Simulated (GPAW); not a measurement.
# Dielectric function and optical constants of TiAl3, part 2 of 2

Aim: the dielectric function of TiAl3, and the optical constants that follow from it.

GPAW 26.7.0; DFT, PBE, plane-wave PAW (GPAW data sets), scalar-relativistic, RPA, optical limit.

So far. Step 3 (Ground state): There are states at the Fermi level within the smearing, so the occupations stay smeared and the carriers get a Drude term.

### Step 5. Spectrum

With the density converged, the vertical transitions are summed over the zone.

This step: DFT, PBE, plane-wave PAW (GPAW data sets), scalar-relativistic, RPA, optical limit (GPAW 26.7.0).

df.py reads:

```python
from gpaw.response.df import DielectricFunction

df = DielectricFunction('full.gpw', frequencies={'type': 'nonlinear', 'domega0': 0.03, 'omega2': 8},
                        ecut=50,
                        eta=0.15,
                        nbands=40,
                        rate=0.05,
                        txt='df.txt')
for direction in ['x', 'z']:
    df.get_dielectric_function(xc='RPA', direction=direction, filename=f'df_{direction}.csv')
```

Started as:

```
$ OMP_NUM_THREADS=1 python df.py
```

Output:

```text
Using integrator: PointIntegrator
NonLinearFrequencyDescriptor(from 0.000 to 83.625 eV, 524 points)
Nonperiodic BCs:  [False False False]
Using integrator: PointIntegrator
NonLinearFrequencyDescriptor(from 0.000 to 83.625 eV, 524 points)
Nonperiodic BCs:  [False False False]
Using integrator: PointIntegrator

Calculating chi0 body with:
    Ground state adapter containing:
    Number of spins: 1
    Number of kpoints: 4096
    Number of irreducible kpoints: 349
    Number of completely occupied states: 8
    Number of partially occupied states: 12

    Linear response parametrization:
    q_c: [0.0, 0.0, 0.0]
    Number of frequency points: 524
    Planewave cutoff: 50.0
    Number of bands: 40
    Number of planewaves: 37
    Broadening (eta): 0.15

Integrating chi0 body.

Symmetries of q_c:
    Direct symmetries (Uq -> q): 16
    Indirect symmetries (TUq -> q): 0
In total 16 allowed symmetries.

349 groups of equivalent kpoints. 91.4794921875% reduction.

Integral kind: spectral function

Calculating chi0 optical extensions with:
    Ground state adapter containing:
    Number of spins: 1
    Number of kpoints: 4096
    Number of irreducible kpoints: 349
    Number of completely occupied states: 8
    Number of partially occupied states: 12

    Linear response parametrization:
    Number of frequency points: 524
    Planewave cutoff: 50.0
    Number of bands: 40
    Number of planewaves: 37
    Broadening (eta): 0.15
Integrating chi0 head and wings.

Symmetries of q_c:
    Direct symmetries (Uq -> q): 16
    Indirect symmetries (TUq -> q): 0
In total 16 allowed symmetries.

349 groups of equivalent kpoints. 91.4794921875% reduction.

Integral kind: spectral function wings

Calculating drude chi0 with:
    Number of frequency points:524
    Plasma frequency decay rate: 0.05 eV

    Ground state adapter containing:
    Number of spins: 1
    Number of kpoints: 4096
    Number of irreducible kpoints: 349
    Number of completely occupied states: 8
    Number of partially occupied states: 12

Symmetries of q_c:
    Direct symmetries (Uq -> q): 16
    Indirect symmetries (TUq -> q): 0
In total 16 allowed symmetries.

349 groups of equivalent kpoints. 91.4794921875% reduction.

Integral kind: intraband
Plasma frequency:
[[4.44-0.j 0.  +0.j 0.  -0.j]
 [0.  +0.j 4.44-0.j 0.  +0.j]
 [0.  -0.j 0.  +0.j 3.79-0.j]]
```

The job ended after 2.1 min (1 thread of Arm Neoverse V2, shared host; peak memory 0.31 GiB).

Sum at mesh points, not converged in k. The Im ε by photon energy; read off at these points:

```csv
photon energy (eV),E ∥ x,E ∥ z
0.50,31.1,26.3
1.00,17.6,13.5
1.50,15.0,23.4
1.77,15.6,29.5
2.00,18.0,27.3
2.36,24.8,24.3
2.50,23.9,20.2
3.00,20.6,19.5
3.50,20.1,13.8
4.00,18.1,13.7
4.50,18.1,17.8
4.93,16.9,21.8
5.00,15.9,21.7
5.50,11.4,14.3
6.00,7.26,9.01
6.50,4.75,4.83
7.00,3.44,2.97
7.50,2.27,1.98
8.00,1.73,1.53
8.50,1.28,1.19
9.00,1.06,0.973
9.50,0.888,0.756
10.00,0.695,0.602
10.50,0.535,0.505
11.00,0.464,0.393
11.50,0.384,0.326
12.00,0.315,0.292
12.50,0.272,0.260
13.00,0.230,0.208
13.50,0.214,0.190
```

Values under 1 per cm are given as 1; sum at mesh points, not converged in k. The absorption coefficient by photon energy:

```csv
photon energy (eV),E ∥ x (1/cm),E ∥ z (1/cm)
0.492,3.6e5,2.8e5
1.010,2.9e5,1.7e5
1.486,3.0e5,3.4e5
1.985,4.0e5,6.3e5
2.508,7.5e5,7.7e5
3.018,8.7e5,9.5e5
3.510,1.1e6,9.2e5
3.980,1.2e6,9.5e5
4.516,1.5e6,1.2e6
4.981,1.8e6,1.8e6
5.515,1.9e6,2.1e6
6.021,2.0e6,2.1e6
6.494,1.9e6,2.1e6
6.985,1.9e6,2.0e6
7.496,1.8e6,1.9e6
8.026,1.8e6,1.8e6
8.516,1.7e6,1.7e6
9.023,1.6e6,1.7e6
9.483,1.6e6,1.6e6
10.026,1.6e6,1.6e6
10.519,1.5e6,1.5e6
11.029,1.4e6,1.4e6
11.479,1.4e6,1.4e6
12.023,1.3e6,1.3e6
12.504,1.3e6,1.3e6
13.000,1.2e6,1.2e6
13.512,1.1e6,1.1e6
```

Sum at mesh points, not converged in k. Table of Im ε, E ∥ x by photon energy; read off at these points:

```
photon energy (eV)  without local fields  with local fields
              0.50                  31.2               31.1
              1.00                  17.5               17.6
              1.50                  15.2               15.0
              2.00                  18.6               18.0
              2.36                  25.3               24.8
              2.50                  24.2               23.9
              3.00                  21.1               20.6
              3.50                  20.4               20.1
              4.00                  17.7               18.1
              4.50                  17.7               18.1
              5.00                  15.7               15.9
              5.50                  11.1               11.4
              6.00                  7.10               7.26
              6.50                  4.65               4.75
              7.00                  3.33               3.44
              7.50                  2.23               2.27
              8.00                  1.70               1.73
              8.50                  1.26               1.28
              9.00                  1.04               1.06
              9.50                 0.870              0.888
             10.00                 0.672              0.695
             10.50                 0.517              0.535
             11.00                 0.448              0.464
             11.50                 0.366              0.384
             12.00                 0.296              0.315
             12.50                 0.254              0.272
             13.00                 0.225              0.230
             13.50                 0.208              0.214
```

Sum at mesh points, not converged in k. Loss function −Im 1/ε at q → 0 against energy loss; read off at these points:

| energy loss (eV) | E ∥ x | E ∥ z |
| --- | --- | --- |
| 0.5 | 0.0108 | 0.0198 |
| 1.0 | 0.0564 | 0.0386 |
| 1.5 | 0.0444 | 0.0232 |
| 2.0 | 0.0316 | 0.0329 |
| 2.5 | 0.0379 | 0.0490 |
| 3.0 | 0.0461 | 0.0513 |
| 3.5 | 0.0496 | 0.0727 |
| 4.0 | 0.0553 | 0.0697 |
| 4.5 | 0.0544 | 0.0536 |
| 5.0 | 0.0493 | 0.0443 |
| 5.5 | 0.0516 | 0.0438 |
| 6.0 | 0.0535 | 0.0459 |
| 6.5 | 0.0569 | 0.0427 |
| 7.0 | 0.0635 | 0.0483 |
| 7.5 | 0.0647 | 0.0534 |
| 8.0 | 0.0737 | 0.0641 |
| 8.5 | 0.0825 | 0.0743 |
| 9.0 | 0.0985 | 0.0854 |
| 9.5 | 0.111 | 0.0945 |
| 10.0 | 0.119 | 0.103 |
| 10.5 | 0.133 | 0.122 |
| 11.0 | 0.161 | 0.137 |
| 11.5 | 0.186 | 0.165 |
| 12.0 | 0.221 | 0.212 |
| 12.5 | 0.269 | 0.261 |
| 13.0 | 0.341 | 0.307 |
| 13.5 | 0.456 | 0.428 |

Sum at mesh points, not converged in k. The reflectivity at normal incidence by photon energy; read off at these points:

| photon energy (eV) | E ∥ x (%) | E ∥ z (%) |
| --- | --- | --- |
| 0.500 | 84.9 | 77.6 |
| 0.750 | 65.5 | 51.4 |
| 1.000 | 50.2 | 42.4 |
| 1.250 | 45.3 | 47.7 |
| 1.500 | 43.6 | 52.1 |
| 1.750 | 44.6 | 55.2 |
| 2.000 | 47.3 | 54.7 |
| 2.250 | 51.6 | 56.1 |
| 2.281 | 52.0 | 56.2 |
| 2.500 | 52.7 | 52.4 |
| 2.750 | 51.6 | 51.6 |
| 3.000 | 50.9 | 53.3 |
| 3.250 | 52.8 | 51.1 |
| 3.500 | 53.6 | 47.3 |
| 3.750 | 52.2 | 44.2 |
| 4.000 | 52.0 | 44.1 |
| 4.250 | 53.6 | 44.9 |
| 4.500 | 54.6 | 48.5 |
| 4.750 | 58.7 | 53.4 |
| 5.000 | 62.5 | 59.0 |
| 5.250 | 63.4 | 63.3 |
| 5.500 | 65.9 | 67.2 |
| 5.750 | 68.0 | 68.5 |
| 6.000 | 69.8 | 70.9 |
| 6.250 | 70.9 | 74.1 |
| 6.500 | 72.3 | 76.9 |
| 6.750 | 72.5 | 78.1 |
| 7.000 | 73.0 | 78.2 |
| 7.250 | 74.7 | 78.9 |
| 7.500 | 75.8 | 79.4 |
| 7.750 | 75.5 | 78.6 |
| 8.000 | 75.9 | 78.7 |
| 8.250 | 76.7 | 79.0 |
| 8.500 | 76.6 | 78.5 |
| 8.750 | 75.9 | 78.0 |
| 9.000 | 75.7 | 78.2 |
| 9.250 | 74.9 | 78.2 |
| 9.500 | 75.5 | 78.8 |
| 9.750 | 75.7 | 78.1 |
| 10.000 | 76.7 | 79.5 |
| 10.250 | 77.6 | 79.6 |
| 10.376 | 77.7 | 78.6 |
| 10.500 | 77.5 | 78.9 |
| 10.750 | 77.0 | 80.1 |
| 11.000 | 76.5 | 79.7 |
| 11.250 | 76.9 | 80.3 |
| 11.500 | 76.6 | 79.4 |
| 11.750 | 77.2 | 79.0 |
| 12.000 | 76.6 | 77.8 |
| 12.250 | 76.0 | 77.2 |
| 12.500 | 76.0 | 76.8 |
| 12.750 | 76.0 | 77.4 |
| 13.000 | 75.3 | 77.5 |
| 13.250 | 73.3 | 76.7 |
| 13.500 | 73.1 | 75.3 |
| 13.750 | 73.2 | 74.3 |

Optical constants at common wavelengths, from n + ik = √ε:

```
wavelength (nm)   n x    k x  R (%) x   1/α x   n z    k z  R (%) z   1/α z
           1550  2.83  3.973     62.8   31 nm  3.06  2.575     47.1   48 nm
           1064  3.41  2.460     46.5   34 nm  4.59  1.651     45.9   51 nm
            532  4.41  2.798     52.4   15 nm  3.72  3.394     56.0   12 nm
            450  3.74  2.904     51.6   12 nm  3.54  2.946     51.7   12 nm
            405  3.62  2.855     50.9   11 nm  3.03  3.078     52.9   10 nm
            365  3.35  3.178     53.8  9.1 nm  2.69  2.751     49.2   11 nm
            248  2.19  3.626     62.5  5.4 nm  2.98  3.639     59.0  5.4 nm
```

A polished face would reflect 53 % of daylight and look light grey (CIE x = 0.311, y = 0.334 under D65).

### Step 6. Outcome

In words: At this level (PBE, RPA) TiAl3 is a metal. The mesh is too coarse to trust the carriers' weight, the reflectivity or the colour to better than tens of per cent. A polished face would reflect 53 % of daylight and look light grey (CIE x = 0.311, y = 0.334 under D65). The carriers' damping of 0.05 eV is typed, not computed; it shapes the response at the lowest energies. The atoms keep their fractional positions in the strained cell; they aren't relaxed. In this version of GPAW the matrix elements of the optical limit are incomplete, which can lower ε − 1 by up to a tenth where first-row anions or d states rule, and shift it by more in d metals. GPAW's carrier term has the form −ωp²/(ω + i·rate)², which damps like twice the rate and fails at low energy, so the curves leave the lowest energies out. The sum runs over mesh points 0.15 Å⁻¹ apart with no interpolation, so peaks are partly noise of the mesh, and the Drude plasma energy, a sum over the Fermi surface, isn't converged. Besides steps told in other documents, this task had 4 steps that ran out of time; those not told in a step above aren't shown.

[Machine, clock and banner lines and Python warnings are left out of the logs.]

[Logs are printed without paths, hosts, clocks, repeated set-up lines and the standing remarks that a program may print on its own settings, such as how far it seeks lower states.]

[Hosts, paths, dates, database ids (printed as entryN), source tags and the programs' standing remarks are cut or masked in the printed files.]
